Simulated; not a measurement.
**SnO2 (Cassiterite): G0W0 against the exchange fraction of its start**

How do the start's gap and the G0W0 gap of SnO2 (Cassiterite) follow the exact-exchange fraction?

Method: G0W0 on a series of starts, plane waves, PAW.

**Experimental background.**

- Gap 3.6 eV: experimental gap quoted from earlier work; bulk crystal (quoted in “Study on the Photocatalytic Properties of Flower-Shaped SnO2”, 2022, pmc:9565917).

Report form: the programs' logs are mostly left out.

In doubt: masses and optical values from hybrid runs of this build are listed as unsure, which bears on the screening that GW takes from such a start.

### 1. Set-up

Symmetry: P4_2/mnm, No. 136, tetragonal system. Conventional cell: a = 4.738 Å, b = 4.738 Å, c = 3.187 Å, α = 90.00°, β = 90.00°, γ = 90.00°. Nearest to Sn lie 6 O at 2.05 to 2.06 Å. O has 3 Sn at 2.05 to 2.06 Å nearest. Farther neighbours and most contacts between anions are not listed.

The cell and positions come from the Crystallography Open Database and are kept as given unless a step says otherwise. The default PAW set here is soft_2. Its files were made with PBE.

### 2. Start PBE

Now the one-shot GW correction: screening in the RPA, then the self-energy of the levels asked for.

This step: G0W0 on PBE, plane waves, PAW.

Contents of input.yaml:

```yaml
crystal:
  lattice:
    - [4.738, 0.0, 0.0]
    - [0.0, 4.738, 0.0]
    - [0.0, 0.0, 3.1865]
  atoms:
    - { symbol: Sn, position: [0.0, 0.0, 0.0] }
    - { symbol: Sn, position: [0.5, 0.5, 0.5] }
    - { symbol: O, position: [0.3071, 0.3071, 0.0] }
    - { symbol: O, position: [0.1929, 0.8071, 0.5] }
    - { symbol: O, position: [0.6929, 0.6929, 0.0] }
    - { symbol: O, position: [0.8071, 0.1929, 0.5] }
kpoints:
  mp_grid: { grid: [4, 4, 4] }
hamiltonian:
  xc: pbe
scf:
  occupations: { method: fixed }
gw:
  n_empty_bands: 298
  ecut_chi: 150.0
  qp_bands: [v2, c2]
  qp_kpoints: band_edges
  screening: { model: contour_deformation }
```

Started as:

```sh
dft run input.yaml --threads 2 --pin off --max-ram 92160MiB --backend cuda --events-out ev --progress --plain --runs-dir out --devices 1 --max-vram 13GiB  # rebuilt from the run's record
```

It took 11 s on 1 × NVIDIA H100 80GB HBM3 (shared by 6 runs) with 2 threads of AMD EPYC 7R13 (Zen 3), shared host; peak memory 1.5 GiB; 15 s of CPU time.

This step gave:

```yaml
bands_summed: 324
rpa_eps_infinity_on_this_mesh_eigenvalues: 4.457, 4.457, 4.734
plane_waves_in_the_screening_matrix: 315
q_points_in_the_mesh: 64
g0w0_gap_on_the_mesh: 2.783 eV
k_of_the_valence_top: 0, 0, 0
k_of_the_conduction_bottom: 0, 0, 0
starting_gap_on_the_mesh: 1.281 eV
z_at_the_valence_top: 0.7501
z_at_the_conduction_bottom: 0.8217
least_direct_g0w0_gap_on_the_computed_points: 2.783 eV
```

The gap on the mesh goes from 1.28 eV to 2.78 eV, a correction of +1.50 eV. Between the two edge states, bare exchange in place of the xc potential would open the gap by 10.18 eV, and correlation takes back 8.68 eV.

### 3. Start PBE with 5 % exact exchange

The share of exact exchange in the start is moved, to follow start and result together. These starts are built on PBE, whatever the semilocal base run was.

This step: G0W0 on PBE (exact-exchange fraction 0.05), plane waves, PAW.

input.yaml: that of step 2 with these lines changed.

```diff
@@ -15,3 +15,3 @@
 hamiltonian:
-  xc: pbe
+  xc: { exchange: pbe, correlation: pbe, exx: { coeff: 0.05 } }
 scf:
```

The job ended after 37 s (1 × NVIDIA H100 80GB HBM3 (shared by 6 runs) with 2 threads; peak memory 1.9 GiB).

This step gave:

- bands summed: 324
- RPA ε∞ on this mesh (eigenvalues): 4.053, 4.053, 4.411
- plane waves in the screening matrix: 315
- q-points in the mesh: 64
- G0W0 gap on the mesh: 3.032 eV
- k of the valence top: 0, 0, 0
- k of the conduction bottom: 0, 0, 0
- starting gap on the mesh: 1.757 eV
- Z at the valence top: 0.7626
- Z at the conduction bottom: 0.8319
- least direct G0W0 gap on the computed points: 3.032 eV

Against the run with 4×4×4 mesh, 298 empty bands, screening to 150 eV on PBE, the gap moves by +0.25 eV, while the start moved by +0.48 eV.

### 4. Start PBE with 15 % exact exchange

This step: G0W0 on PBE (exact-exchange fraction 0.15), plane waves, PAW.

input.yaml: that of step 3 with these lines changed.

```diff
@@ -15,3 +15,3 @@
 hamiltonian:
-  xc: { exchange: pbe, correlation: pbe, exx: { coeff: 0.05 } }
+  xc: { exchange: pbe, correlation: pbe, exx: { coeff: 0.15 } }
 scf:
```

It took 32 s on 1 × NVIDIA H100 80GB HBM3 (shared by 6 runs) with 2 threads; peak memory 1.8 GiB; 40 s of CPU time.

Numbers from this step:

```yaml
bands_summed: 324
rpa_eps_infinity_on_this_mesh_eigenvalues: 3.528, 3.528, 3.907
plane_waves_in_the_screening_matrix: 315
g0w0_gap_on_the_mesh: 3.485 eV
k_of_the_valence_top: 0, 0, 0
k_of_the_conduction_bottom: 0, 0, 0
starting_gap_on_the_mesh: 2.742 eV
least_direct_g0w0_gap_on_the_computed_points: 3.485 eV
```

Against the run with 4×4×4 mesh, 298 empty bands, screening to 150 eV on PBE with 5 % exact exchange, the gap moves by +0.45 eV, while the start moved by +0.98 eV.

### 5. Start PBE with 30 % exact exchange

This step: G0W0 on PBE (exact-exchange fraction 0.3), plane waves, PAW.

input.yaml: that of step 4 with these lines changed.

```diff
@@ -15,3 +15,3 @@
 hamiltonian:
-  xc: { exchange: pbe, correlation: pbe, exx: { coeff: 0.15 } }
+  xc: { exchange: pbe, correlation: pbe, exx: { coeff: 0.3 } }
 scf:
```

Elapsed: 36 s, on 1 × NVIDIA H100 80GB HBM3 (shared by 6 runs) with 2 threads; peak memory 1.8 GiB; 41 s of CPU time.

Numbers from this step:

```yaml
bands_summed: 324
rpa_eps_infinity_on_this_mesh_eigenvalues: 3.046, 3.046, 3.374
plane_waves_in_the_screening_matrix: 315
g0w0_gap_on_the_mesh: 4.095 eV
k_of_the_valence_top: 0, 0, 0
k_of_the_conduction_bottom: 0, 0, 0
starting_gap_on_the_mesh: 4.286 eV
least_direct_g0w0_gap_on_the_computed_points: 4.095 eV
```

Against the run with 4×4×4 mesh, 298 empty bands, screening to 150 eV on PBE with 15 % exact exchange, the gap moves by +0.61 eV, while the start moved by +1.54 eV.

### 6. Start PBE with 35 % exact exchange

This step: G0W0 on PBE (exact-exchange fraction 0.35), plane waves, PAW.

input.yaml: that of step 5 with these lines changed.

```diff
@@ -15,3 +15,3 @@
 hamiltonian:
-  xc: { exchange: pbe, correlation: pbe, exx: { coeff: 0.3 } }
+  xc: { exchange: pbe, correlation: pbe, exx: { coeff: 0.35 } }
 scf:
```

Elapsed: 53 s, on 1 × NVIDIA H100 80GB HBM3 (shared by 6 runs) with 2 threads; peak memory 1.8 GiB.

This step gave:

- bands summed: 324
- RPA ε∞ on this mesh (eigenvalues): 2.926, 2.926, 3.236
- plane waves in the screening matrix: 315
- G0W0 gap on the mesh: 4.284 eV
- k of the valence top: 0, 0, 0
- k of the conduction bottom: 0, 0, 0
- starting gap on the mesh: 4.816 eV
- least direct G0W0 gap on the computed points: 4.284 eV

Against the run with 4×4×4 mesh, 298 empty bands, screening to 150 eV on PBE with 30 % exact exchange, the gap moves by +0.19 eV, while the start moved by +0.53 eV.

### 7. Start PBE with 40 % exact exchange

This step: G0W0 on PBE (exact-exchange fraction 0.4), plane waves, PAW.

input.yaml: that of step 6 with these lines changed.

```diff
@@ -15,3 +15,3 @@
 hamiltonian:
-  xc: { exchange: pbe, correlation: pbe, exx: { coeff: 0.35 } }
+  xc: { exchange: pbe, correlation: pbe, exx: { coeff: 0.4 } }
 scf:
```

Run time: 52 s. Hardware: 1 × NVIDIA H100 80GB HBM3 (shared by 6 runs) with 2 threads; peak memory 1.8 GiB.

This step gave:

* bands summed: 324
* RPA ε∞ on this mesh (eigenvalues): 2.821, 2.821, 3.111
* plane waves in the screening matrix: 315
* G0W0 gap on the mesh: 4.467 eV
* k of the valence top: 0, 0, 0
* k of the conduction bottom: 0, 0, 0
* starting gap on the mesh: 5.352 eV
* least direct G0W0 gap on the computed points: 4.467 eV

Against the run with 4×4×4 mesh, 298 empty bands, screening to 150 eV on PBE with 35 % exact exchange, the gap moves by +0.18 eV, while the start moved by +0.54 eV.

### 8. Start Hartree-Fock

This step: G0W0 on Hartree-Fock, plane waves, PAW.

input.yaml: that of step 7 with these lines changed.

```diff
@@ -15,3 +15,3 @@
 hamiltonian:
-  xc: { exchange: pbe, correlation: pbe, exx: { coeff: 0.4 } }
+  xc: hf
 scf:
```

Wall time 37 s (1 × NVIDIA H100 80GB HBM3 (shared by 6 runs) with 2 threads); peak memory 1.8 GiB.

This step gave:

```
bands summed                                 : 324
RPA ε∞ on this mesh (eigenvalues)            : 2.074, 2.074, 2.223
plane waves in the screening matrix          : 315
G0W0 gap on the mesh                         : 6.162 eV
k of the valence top                         : 0, 0, 0
k of the conduction bottom                   : 0, 0, 0
starting gap on the mesh                     : 12.27 eV
least direct G0W0 gap on the computed points : 6.162 eV
```

Against the run with 4×4×4 mesh, 298 empty bands, screening to 150 eV on PBE with 40 % exact exchange, the gap moves by +1.70 eV, while the start moved by +6.91 eV.

### 9. The series

All with 4×4×4 mesh, 298 empty bands, screening to 150 eV. The hybrids mix exact exchange into PBE; the row at zero is PBE, and that at one is Hartree-Fock, without correlation. Times are wall times on 1 × NVIDIA H100 80GB HBM3 (shared by 6 runs) with 2 threads of AMD EPYC 7R13 (Zen 3), shared host, good to a factor of about two.

| exact-exchange fraction | starting gap (eV) | G0W0 gap (eV) | shift (eV) | mean RPA ε∞ | time |
| --- | --- | --- | --- | --- | --- |
| 0 | 1.28 | 2.78 | +1.50 | 4.55 | 11 s |
| 0.05 | 1.76 | 3.03 | +1.28 | 4.17 | 37 s |
| 0.15 | 2.74 | 3.49 | +0.74 | 3.65 | 32 s |
| 0.3 | 4.29 | 4.09 | −0.19 | 3.16 | 36 s |
| 0.35 | 4.82 | 4.28 | −0.53 | 3.03 | 53 s |
| 0.4 | 5.35 | 4.47 | −0.89 | 2.92 | 52 s |
| 1 | 12.27 | 6.16 | −6.10 | 2.12 | 37 s |

The parts of the quasiparticle energy at the two band edges (eV; QP = start + Σx + Σc − Vxc):

| run | edge | start | Σx | Σc | Vxc | Z | QP |
| --- | --- | --- | --- | --- | --- | --- | --- |
| PBE | valence top | 9.53 | -27.18 | 5.17 | -21.14 | 0.75 | 8.67 |
| PBE | conduction bottom | 10.81 | -14.43 | -3.51 | -18.58 | 0.82 | 11.45 |
| Hartree-Fock | valence top | 3.75 | -27.19 | 3.18 | -27.18 | 0.88 | 6.92 |
| Hartree-Fock | conduction bottom | 16.09 | -11.69 | -3.05 | -11.72 | 0.92 | 13.08 |

For a hybrid start, Vxc holds its share of exact exchange. Where G0W0 reorders the edges (Hartree-Fock), the two states listed lie further apart at the start than the starting gap.

### 10. What came out

| Quantity | Value |
| --- | --- |
| PBE | start 1.28 eV, G0W0 2.78 eV |
| PBE with 5 % exact exchange | start 1.76 eV, G0W0 3.03 eV |
| PBE with 15 % exact exchange | start 2.74 eV, G0W0 3.49 eV |
| PBE with 30 % exact exchange | start 4.29 eV, G0W0 4.09 eV |
| PBE with 35 % exact exchange | start 4.82 eV, G0W0 4.28 eV |
| PBE with 40 % exact exchange | start 5.35 eV, G0W0 4.47 eV |
| Hartree-Fock | start 12.27 eV, G0W0 6.16 eV |
| known limits | not at the basis limit; no spin-orbit coupling; coarse k mesh |

In words: From 0 to 1 the starting gap changes by +10.98 eV and the G0W0 gap by +3.38 eV, while the mean ε∞ goes from 4.55 to 2.12. The correction changes sign near 0.27, where start and G0W0 agree at about 3.97 eV; one over ε∞ there is 0.31. Against experiment, by G0W0@PBE: the gap of 2.78 eV lies −0.82 eV from the measured 3.6 eV (kind not stated, quoted 2022). The fundamental gap at the top of the series is 6.16 eV. These are gaps on a coarse mesh. The calculation has static nuclei and no excitons; a measured gap holds zero-point and thermal motion, which mostly lowers it. Against the values above the computed gap that would widen the miss. Too strong a screening could explain it: the start's gap is only 1.28 eV, the mesh is coarse, and one shot does not repair that. Bands and cutoff are finite, so the gap is not at the basis limit. The miss can reach some tenths of an eV and take either sign; the mesh is an error of its own. The 4×4×4 mesh is coarse for this cell (its supercell is 13 Å along the shortest edge). The RPA ε∞ on it, from the PBE start, is 4.46 and 4.73; such meshes misread the long-range screening, most where the gap is narrow. The program warns that the mesh is coarse for exact exchange, which bears on the hybrid start's gap. The many-body steps are scalar-relativistic: spin-orbit coupling is not in them.

[Paths, hosts, dates, memory and timing lines, banners, echoed tables and standing remarks are left out of the program output.]

[Logs are printed without paths, hosts, clocks, repeated set-up lines and the standing remarks that a program may print on its own settings, such as how far it seeks lower states.]

[Runs of the session that timed out or met a known fault of the program may be left out.]

[Cells called generated may have been cut or substituted from an entry of the Crystallography Open Database or the Materials Project.]

[Hosts, paths, dates, database ids (printed as entryN), source tags and the programs' standing remarks are cut or masked in the printed files.]
